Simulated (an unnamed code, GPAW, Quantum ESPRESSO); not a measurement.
# Monolayer T-SnO2: surface electronic structure, part 7 of 8

How far below the vacuum do the levels of monolayer T-SnO2 lie, and where along the normal do they sit? Spin–orbit coupling is left out of the bands unless a step names it.

unnamed code, Quantum ESPRESSO 7.5 and GPAW 26.7.0; DFT, LDA, plane-wave PAW, default files, scalar-relativistic (the session's first sound run).

So far. Step 4 (Bands by layer): The largest force component on a free atom is 0.017 eV/Å, so the atoms are at rest for these settings too.

**10. GPAW with atomic orbitals**

This step: DFT, LDA, PAW datasets of GPAW, numerical atomic orbitals (LCAO), scalar-relativistic (GPAW 26.7.0).

An atomic-orbital basis pays off in large cells; this run shows what it costs in accuracy.

run.py reads:

```python
import json
import numpy as np
from ase import Atoms
from ase.parallel import paropen
from gpaw import GPAW, PW, FermiDirac, Mixer, MixerDif, setup_paths

atoms = Atoms(['O', 'Sn', 'O'],
              cell=[[3.230576, -0.0, 0.0], [-1.615288, 2.797761, 0.0], [0.0, 0.0, 17.031604]],
              scaled_positions=[[0.333333, 0.666667, 0.55638], [-0.0, -0.0, 0.5], [0.666667, 0.333333, 0.44362]],
              pbc=(True, True, True))
params = dict(mode='lcao',
              xc='LDA',
              kpts={'size': (12, 12, 1), 'gamma': True},
              occupations=FermiDirac(0.02),
              nbands=-8,
              maxiter=200,
              txt='gs.txt',
              basis='dzp',
              h=0.2,
              mixer=Mixer(0.05, 8, 80))
atoms.calc = calc = GPAW(**params)
atoms.get_potential_energy()
ef = calc.get_fermi_level()
nk, ns = len(calc.get_ibz_k_points()), calc.get_number_of_spins()
out = dict(free=atoms.get_potential_energy(force_consistent=True), ef=ef, nel=calc.get_number_of_electrons(), cell=atoms.cell[:], frac=atoms.get_scaled_positions(wrap=False),
           eig=[[calc.get_eigenvalues(k, s) for k in range(nk)] for s in range(ns)], forces=atoms.get_forces(apply_constraint=False))
out['v'] = calc.get_electrostatic_potential().mean(axis=(0, 1))
out['site_potential'] = calc.get_atomic_electrostatic_potentials()
dos = calc.dos(shift_fermi_level=False)
e = ef + np.arange(-30, 12, 0.05)
out['e'], out['dos'] = e - ef, dos.raw_dos(e, width=0.12)
kpts = [[0.333333, 0.333333, 0.0], [0.316667, 0.316667, 0.0], [0.3, 0.3, 0.0], [0.283333, 0.283333, 0.0], ..., [0.35, 0.3, 0.0]]  # list cut here
bands = calc.fixed_density(kpts=kpts, symmetry='off', txt='bands.txt')
out['band_e'] = [[bands.get_eigenvalues(k, s) for k in range(len(kpts))] for s in range(ns)]
bands.write('bands.gpw', mode='all')
with paropen('out.json', 'w') as f:
    json.dump(out, f, default=lambda a: a.tolist())
```

Started as:

```console
> OMP_NUM_THREADS=1 mpirun -n 8 gpaw python run.py > run.log
```

Numbers of over 12 decimals in the logs are rounded to 6 here.

The program printed:

```text
__  _  _
 | _ |_)|_||  |
 |__||  | ||/\| - 26.7.0

units:  Angstrom and eV
cores:  8
OpenMP: True

Versions:

Paths:

Git-hashes:

OMP_NUM_THREADS: 1

Environment variables:
  GPAW_CPUPY:          False
  GPAW_DEBUG:          False
  GPAW_MPI_BACKEND:    cgpaw
  GPAW_MPI_OPTIONS:    None
  GPAW_NO_C_EXTENSION: False
  GPAW_NO_GPU_MPI:     False
  GPAW_TRACE:          False
  GPAW_USE_GPUS:       False

Input parameters:
  mode=LCAO(),
  basis={'default': 'dzp'},
  h=0.2,
  kpts=MonkhorstPack(size=(12, 12, 1), gamma=True),
  maxiter=200,
  mixer=Pulay(name='pulay', nmaxold=8, beta=0.05, weight=80, sigma=0.015, g_ss=None),
  nbands=-8,
  occupations=Occupations(name='fermi-dirac', width=0.02, fixmagmom=False),
  xc=XC(name='LDA')

         O

       Sn
            O

Atoms  # Å, Bohr magnetons
|   | symbol |         x |        y |        z |    initial magnetic moments |
|---|--------|-----------|----------|----------|-----------------------------|
| 0 |      O | -0.000002 | 1.865175 | 9.476044 | ( 0.0000,  0.0000,  0.0000) |
| 1 |     Sn |  0.000000 | 0.000000 | 8.515802 | ( 0.0000,  0.0000,  0.0000) |
| 2 |      O |  1.615290 | 0.932586 | 7.555560 | ( 0.0000,  0.0000,  0.0000) |

Unit cell  # Å
| periodic |         x |         y |         z |   lengths |     angles |
|----------|-----------|-----------|-----------|-----------|------------|
|      yes |  3.230576 | -0.000000 |  0.000000 |  3.230576 |  90.000000 |
|      yes | -1.615288 |  2.797761 |  0.000000 |  3.230576 |  90.000000 |
|      yes |  0.000000 |  0.000000 | 17.031604 | 17.031604 | 119.999999 |

Number of symmetries: 2
Symmetry operations  # r_c * U_cc + t_c -> r_c
|   | kind |            matrix            |
|---|------|------------------------------|
| 0 |  E   |  1, 0, 0,  0, 1, 0,  0, 0, 1 |
| 1 |  i   | -1, 0, 0,  0,-1, 0,  0, 0,-1 |

BZ-sampling:
  Number of BZ points: 144
  Number of IBZ points: 74

  Monkhorst-Pack size: [12, 12, 1]
  Monkhorst-Pack shift: [0.041667, 0.041667, 0.0]

K-points  # in reciprocal-cell coordinates
|     |                                coordinates |     weight |
|-----|--------------------------------------------|------------|
|   0 | ( -0.00000000,  -0.00000000,   0.00000000) | 0.00694444 |
|   1 | ( -0.00000000,   0.08333333,   0.00000000) | 0.01388889 |
|   2 | ( -0.00000000,   0.16666667,   0.00000000) | 0.01388889 |
|   3 | ( -0.00000000,   0.25000000,   0.00000000) | 0.01388889 |
|   4 | ( -0.00000000,   0.33333333,   0.00000000) | 0.01388889 |
|   5 | ( -0.00000000,   0.41666667,   0.00000000) | 0.01388889 |
|   6 | ( -0.00000000,   0.50000000,   0.00000000) | 0.00694444 |
|   7 | (  0.08333333,  -0.41666667,   0.00000000) | 0.01388889 |
|   8 | (  0.08333333,  -0.33333333,   0.00000000) | 0.01388889 |
|   9 | (  0.08333333,  -0.25000000,   0.00000000) | 0.01388889 |
| ... |                                            |            |
|  73 | (  0.50000000,   0.50000000,   0.00000000) | 0.00694444 |

basis functions: 49
Spin-components: 1 (collinear spins)
Bands:           21
Projectors:      16
Spin-degeneracy: 2
Datatype:        <class 'complex'>

  Storage: CPU
  Wave functions: 1_218_336 bytes (152_292 per core)

Parallelization:
  kpt:    8
  domain: 1
  band:   1

Density:
  Valence electrons: 26.0
  Components: 1
  Grid points: [12 12 84]
  Charge: 0.0  # |e|

Potential:
  Grid points: [12 12 84]

species:
  O:
    name:    Oxygen
    Z:       8.0
    valence: 6
    core:    2
    charge:  0.0  # [|e|]
    file:    O.LDA.gz
    compensation charges:
      type: gauss
      rc: 0.21  # [Å]
      lmax: 2
    cutoffs:
      filter: 1.17  # [Å]
      core: 0.83  # [Å]
    projectors
    | kind |    occ | energy [eV] | rcut [Å] |
    |------|--------|-------------|----------|
    |   2s |  2.000 |     -23.752 |    0.688 |
    |   2p |  4.000 |      -9.195 |    0.598 |
    |    s |        |       3.459 |    0.688 |
    |    p |        |      18.016 |    0.598 |
    |    d |        |       0.000 |    0.619 |

    LCAO basis set for O:
      Name: dzp
      File: O.dzp.basis.gz
      Number of radial functions: 5
      Number of spherical harmonics: 13
        l=0, rc=4.3438 Bohr: 2s-sz confined orbital
        l=1, rc=5.3906 Bohr: 2p-sz confined orbital
        l=0, rc=2.2969 Bohr: 2s-dz split-valence wave
        l=1, rc=2.8906 Bohr: 2p-dz split-valence wave
        l=2, rc=5.3906 Bohr: d-type Gaussian polarization
      Number of RI-basis functions 0

  Sn:
    name:    Tin
    Z:       50.0
    valence: 14
    core:    36
    charge:  0.0  # [|e|]
    file:    Sn.LDA.gz
    compensation charges:
      type: gauss
      rc: 0.38  # [Å]
      lmax: 2
    cutoffs:
      filter: 2.23  # [Å]
      core: 2.35  # [Å]
    projectors
    | kind |    occ | energy [eV] | rcut [Å] |
    |------|--------|-------------|----------|
    |   5s |  2.000 |     -10.799 |    1.201 |
    |   5p |  2.000 |      -3.869 |    1.270 |
    |   4d | 10.000 |     -25.910 |    1.185 |
    |    s |        |      16.413 |    1.201 |
    |    p |        |      23.342 |    1.270 |
    |    d |        |       1.302 |    1.185 |

    LCAO basis set for Sn:
      Name: dzp
      File: Sn.dzp.basis.gz
      Number of radial functions: 7
      Number of spherical harmonics: 23
        l=0, rc=7.1250 Bohr: 5s-sz confined orbital
        l=1, rc=9.5469 Bohr: 5p-sz confined orbital
        l=2, rc=4.0625 Bohr: 4d-sz confined orbital
        l=0, rc=4.1250 Bohr: 5s-dz split-valence wave
        l=1, rc=5.6719 Bohr: 5p-dz split-valence wave
        l=2, rc=2.5938 Bohr: 4d-dz split-valence wave
        l=2, rc=9.5469 Bohr: d-type Gaussian polarization
      Number of RI-basis functions 0

Reference energy: -171921.402948  # eV

eigensolver:
  <gpaw.new.lcao.eigensolver.LCAOEigensolver object at 0xaa4f402f0b0>
density mixing:
  Pulay-Mixer
  Linear mixing parameters: 0.05
  Old densities: 8
  Fourier metric: weight=80, sigma=0.015

occupation numbers:
  Fermi-Dirac:
    width: 0.0200  # eV

FastPoissonSolver using
    Stencil: 8*3+1=25 point O(h^6) finite-difference Laplacian
    FFT axes: [np.int64(0), np.int64(1), np.int64(2)]
    FST axes: []

xc functional:
  name: None
interpolation: tri-quintic # 5. degree polynomial

         O

       Sn
            O

Atoms  # Å, Bohr magnetons
|   | symbol |         x |        y |        z |    initial magnetic moments |
|---|--------|-----------|----------|----------|-----------------------------|
| 0 |      O | -0.000002 | 1.865175 | 9.476044 | ( 0.0000,  0.0000,  0.0000) |
| 1 |     Sn |  0.000000 | 0.000000 | 8.515802 | ( 0.0000,  0.0000,  0.0000) |
| 2 |      O |  1.615290 | 0.932586 | 7.555560 | ( 0.0000,  0.0000,  0.0000) |

Unit cell  # Å
| periodic |         x |         y |         z |   lengths |     angles |
|----------|-----------|-----------|-----------|-----------|------------|
|      yes |  3.230576 | -0.000000 |  0.000000 |  3.230576 |  90.000000 |
|      yes | -1.615288 |  2.797761 |  0.000000 |  3.230576 |  90.000000 |
|      yes |  0.000000 |  0.000000 | 17.031604 | 17.031604 | 119.999999 |

Number of symmetries: 2
Symmetry operations  # r_c * U_cc + t_c -> r_c
|   | kind |            matrix            |
|---|------|------------------------------|
| 0 |  E   |  1, 0, 0,  0, 1, 0,  0, 0, 1 |
| 1 |  i   | -1, 0, 0,  0,-1, 0,  0, 0,-1 |

BZ-sampling:
  Number of BZ points: 144
  Number of IBZ points: 74

  Monkhorst-Pack size: [12, 12, 1]
  Monkhorst-Pack shift: [0.041667, 0.041667, 0.0]

K-points  # in reciprocal-cell coordinates
|     |                                coordinates |     weight |
|-----|--------------------------------------------|------------|
|   0 | ( -0.00000000,  -0.00000000,   0.00000000) | 0.00694444 |
|   1 | ( -0.00000000,   0.08333333,   0.00000000) | 0.01388889 |
|   2 | ( -0.00000000,   0.16666667,   0.00000000) | 0.01388889 |
|   3 | ( -0.00000000,   0.25000000,   0.00000000) | 0.01388889 |
|   4 | ( -0.00000000,   0.33333333,   0.00000000) | 0.01388889 |
|   5 | ( -0.00000000,   0.41666667,   0.00000000) | 0.01388889 |
|   6 | ( -0.00000000,   0.50000000,   0.00000000) | 0.00694444 |
|   7 | (  0.08333333,  -0.41666667,   0.00000000) | 0.01388889 |
|   8 | (  0.08333333,  -0.33333333,   0.00000000) | 0.01388889 |
|   9 | (  0.08333333,  -0.25000000,   0.00000000) | 0.01388889 |
| ... |                                            |            |
|  73 | (  0.50000000,   0.50000000,   0.00000000) | 0.00694444 |

basis functions: 49
Spin-components: 1 (collinear spins)
Bands:           21
Projectors:      16
Spin-degeneracy: 2
Datatype:        <class 'complex'>

  Storage: CPU
  Wave functions: 1_218_336 bytes (152_292 per core)

Parallelization:
  kpt:    8
  domain: 1
  band:   1

Density:
  Valence electrons: 26.0
  Components: 1
  Grid points: [12 12 84]
  Charge: 0.0  # |e|

Potential:
  Grid points: [12 12 84]

species:
  O:
    name:    Oxygen
    Z:       8.0
    valence: 6
    core:    2
    charge:  0.0  # [|e|]
    file:    O.LDA.gz
    compensation charges:
      type: gauss
      rc: 0.21  # [Å]
      lmax: 2
    cutoffs:
      filter: 1.17  # [Å]
      core: 0.83  # [Å]
    projectors
    | kind |    occ | energy [eV] | rcut [Å] |
    |------|--------|-------------|----------|
    |   2s |  2.000 |     -23.752 |    0.688 |
    |   2p |  4.000 |      -9.195 |    0.598 |
    |    s |        |       3.459 |    0.688 |
    |    p |        |      18.016 |    0.598 |
    |    d |        |       0.000 |    0.619 |

    LCAO basis set for O:
      Name: dzp
      File: O.dzp.basis.gz
      Number of radial functions: 5
      Number of spherical harmonics: 13
        l=0, rc=4.3438 Bohr: 2s-sz confined orbital
        l=1, rc=5.3906 Bohr: 2p-sz confined orbital
        l=0, rc=2.2969 Bohr: 2s-dz split-valence wave
        l=1, rc=2.8906 Bohr: 2p-dz split-valence wave
        l=2, rc=5.3906 Bohr: d-type Gaussian polarization
      Number of RI-basis functions 0

  Sn:
    name:    Tin
    Z:       50.0
    valence: 14
    core:    36
    charge:  0.0  # [|e|]
    file:    Sn.LDA.gz
    compensation charges:
      type: gauss
      rc: 0.38  # [Å]
      lmax: 2
    cutoffs:
      filter: 2.23  # [Å]
      core: 2.35  # [Å]
    projectors
    | kind |    occ | energy [eV] | rcut [Å] |
    |------|--------|-------------|----------|
    |   5s |  2.000 |     -10.799 |    1.201 |
    |   5p |  2.000 |      -3.869 |    1.270 |
    |   4d | 10.000 |     -25.910 |    1.185 |
    |    s |        |      16.413 |    1.201 |
    |    p |        |      23.342 |    1.270 |
    |    d |        |       1.302 |    1.185 |

    LCAO basis set for Sn:
      Name: dzp
      File: Sn.dzp.basis.gz
      Number of radial functions: 7
      Number of spherical harmonics: 23
        l=0, rc=7.1250 Bohr: 5s-sz confined orbital
        l=1, rc=9.5469 Bohr: 5p-sz confined orbital
        l=2, rc=4.0625 Bohr: 4d-sz confined orbital
        l=0, rc=4.1250 Bohr: 5s-dz split-valence wave
        l=1, rc=5.6719 Bohr: 5p-dz split-valence wave
        l=2, rc=2.5938 Bohr: 4d-dz split-valence wave
        l=2, rc=9.5469 Bohr: d-type Gaussian polarization
      Number of RI-basis functions 0

Reference energy: -171921.402948  # eV

eigensolver:
  <gpaw.new.lcao.eigensolver.LCAOEigensolver object at 0xaa4f3fd6a20>
density mixing:
  Pulay-Mixer
  Linear mixing parameters: 0.05
  Old densities: 8
  Fourier metric: weight=80, sigma=0.015

occupation numbers:
  Fermi-Dirac:
    width: 0.0200  # eV

FastPoissonSolver using
    Stencil: 8*3+1=25 point O(h^6) finite-difference Laplacian
    FFT axes: [np.int64(0), np.int64(1), np.int64(2)]
    FST axes: []

xc functional:
  name: None
interpolation: tri-quintic # 5. degree polynomial

convergence criteria:
- Maximum [total energy] change in last 3 cyles: 0.0005 eV / valence electron
- Maximum integral of absolute [dens]ity change: 0.0001 electrons / valence electron
- Maximum integral of absolute [eigenst]ate change: 4e-08 eV^2 / valence electron
maximum number of iterations: 200

SCF iterations
|iter     |      energy | eigst |  dens |
|---------|-------------|-------|-------|
|iter:   1|  -19.132065 |      c|       |
|iter:   2|  -18.819201 |      c| -1.04 |
|iter:   3|  -17.956678 |      c| -1.08 |
|iter:   4|  -17.928516 |      c| -1.44 |
|iter:   5|  -17.889192 |      c| -1.69 |
|iter:   6|  -17.887257 |      c| -2.27 |
|iter:   7|  -17.886756c|      c| -2.64 |
|iter:   8|  -17.886557c|      c| -2.97 |
|iter:   9|  -17.886556c|      c| -3.90 |
|iter:  10|  -17.886554c|      c| -3.97 |
|iter:  11|  -17.886554c|      c| -5.36c|

Converged in 11 steps
Energy contributions relative to reference atoms: (reference = -171921.402948)

Energy contributions:
  Kinetic:          34.838872
  Coulomb:         -30.708374
  Zero:              1.654859
  External:          0.000000
  Xc:              -23.671911
  Entropy:          -0.000000
  Spinorbit:         0.000000
  ----------------------------
  Free energy:     -17.886554
  Extrapolated:    -17.886554

dipole moment: (-5.341158, -9.251157, -0.000000)  # |e|*Ang

Fermi level: -4.285
Eigenvalues  # (at kpt = [-0.000, -0.000, 0.000])
| band index |      eig [eV] | occ [0-2] |
|------------|---------------|-----------|
|          0 |       -25.335 |     2.000 |
|        ... |               |           |
|          5 |       -23.128 |     2.000 |
|          6 |       -21.175 |     2.000 |
|          7 |        -8.612 |     2.000 |
|          8 |        -6.593 |     2.000 |
|          9 |        -6.554 |     2.000 |
|         10 |        -6.218 |     2.000 |
|         11 |        -6.178 |     2.000 |
|         12 |        -5.871 |     2.000 |
|         13 |        -2.658 |     0.000 |
|         14 |         0.491 |     0.000 |
|         15 |         5.834 |     0.000 |
|         16 |         5.839 |     0.000 |
|         17 |         7.899 |     0.000 |
|         18 |        11.266 |     0.000 |
|         19 |        12.633 |     0.000 |
|         20 |        12.635 |     0.000 |

Gap: 2.573 eV
Transition (v -> c):
  (s=0, k=39, n=12, [0.25, 0.25, 0.00]) -> (s=0, k=0, n=13, [-0.00, -0.00, 0.00])
Direct/indirect transitions are different
Direct gap: 3.213 eV
Transition at: (s=0, k=0, n=12, [-0.00, -0.00, 0.00])

Forces  # eV/Ang
|        x |        y |        z |
|----------|----------|----------|
| -0.01412 |  0.00815 |  0.44796 |  # O    0
|  0.00000 |  0.00000 |  0.00000 |  # Sn   1
|  0.01412 | -0.00815 | -0.44796 |  # O    2


Max RSS: 213.996  # MiB
```

Numbers from this step:

| Property | Result |
| --- | --- |
| free energy | -17.89 eV |
| Fermi energy | -4.285 eV |
| gap on the k-mesh | 2.573 eV |
| ionisation potential, upper face | 8.449 eV |
| upper vacuum level less the lowest empty level (Kohn–Sham affinity) | 5.876 eV |
| ionisation potential, lower face | 8.449 eV |

A(k,E), total over k along the path and E. Zero: valence-band maximum.

Ten even steps from '0' (0.01 eV⁻¹) to '9' (3.76 eV⁻¹), each cell a mean:
```
000000022000000012000000000000
000000002200000120000000000000
000000000220002200000000000000
000000000013332000000000000000
000000000000100000000000000000
000000000000000000000000000000
000000000000000000000000000000
000000000000000000000000000000
443333221100000112222222223344
444443333444344555555566655444
000112456678986432222333310000
000023322248886433332211231000
001321012462115531000000002200
232101333310000243310000000232
210133122000100013233211100012
333211320023332101321122333223
543333101310001310013211124555
001110012000000021000123321000
000000120000000002200000000000
000002200000000000220000000000
000022000000000000013100000000
112310000000000000000233332211
```
Columns: k along the path (Å⁻¹) from 0 to 3.07; rows upwards: E (eV) from -6.75 to 4.43.

Peaks of A(k,E) at the labelled points: for each region the eleven nearest the zero at most, each over 6 % of that point's highest, and the highest may be left out; weight and spread sum the levels within three half widths or 0.3 eV, so near peaks share levels. Peaks of the spectral function:

```
point  weight on  E (eV)  A (1/eV)  weight near the peak  rms spread of levels (eV)
    K      total   -3.79      4.29                     2                      0.001
    K      total   -2.69     2.218                     1                          0
    K      total   -0.11     4.256                     2                          0
    K        top   -3.79     0.225                 0.105                      0.001
    K        top   -2.69     0.115                 0.052                          0
    K        top   -0.11     0.471                 0.222                          0
    K     middle   -3.79     1.421                 0.665                      0.001
    K     middle   -2.69     0.384                 0.166                          0
    K     middle   -0.11     1.178                 0.553                          0
    Γ      total   -3.37     2.165                     1                          0
    Γ      total   -1.33     4.884                     4                      0.189
    Γ      total   -0.97      5.14                     5                      0.266
    Γ      total   -0.67     3.121                     3                      0.155
    Γ      total    2.57     2.142                     1                          0
    Γ        top   -3.37     0.201                 0.094                          0
    Γ        top   -1.33     0.166                 0.122                      0.188
    Γ        top   -0.93     0.198                 0.269                       0.29
    Γ        top   -0.65     0.338                 0.205                      0.148
    Γ        top    2.57     0.152                 0.071                          0
    Γ     middle   -3.37     0.808                 0.376                          0
    Γ     middle   -1.33     1.091                  0.86                      0.189
    Γ     middle   -0.97     1.132                 1.214                      0.285
    Γ     middle   -0.65     0.957                  0.77                      0.164
    Γ     middle    2.57     0.929                 0.436                          0
    M      total   -6.63     2.138                     1                          0
    M      total   -4.37     2.179                     1                          0
    M      total   -3.29     2.187                     1                          0
    M      total   -1.07     2.308                     1                          0
    M      total   -0.43     2.779                     2                      0.133
    M      total   -0.21     2.726                     2                      0.133
    M        top   -6.63     0.063                 0.029                          0
    M        top   -4.37     0.125                 0.058                          0
    M        top   -3.29     0.056                 0.024                          0
    M        top   -1.07     0.256                 0.115                          0
    M        top   -0.19     0.288                 0.161                      0.112
    M     middle   -6.63     0.948                 0.445                          0
    M     middle   -4.37     0.623                 0.284                          0
    M     middle   -3.29     0.734                 0.337                          0
    M     middle   -1.07     0.635                  0.28                          0
    M     middle   -0.19     0.834                 0.491                      0.121
```

(Part 7 of 8 ends here.)

[Logs are printed without paths, hosts, clocks, repeated set-up lines and the standing remarks that a program may print on its own settings, such as how far it seeks lower states.]

[Hosts, paths, dates, database ids (printed as entryN), source tags and the programs' standing remarks are cut or masked in the printed files.]

[Maps of the electrostatic potential energy from the unnamed code leave out the sawtooth potential of an applied field or a dipole correction, so their vacuum need not be flat; work functions include it.]
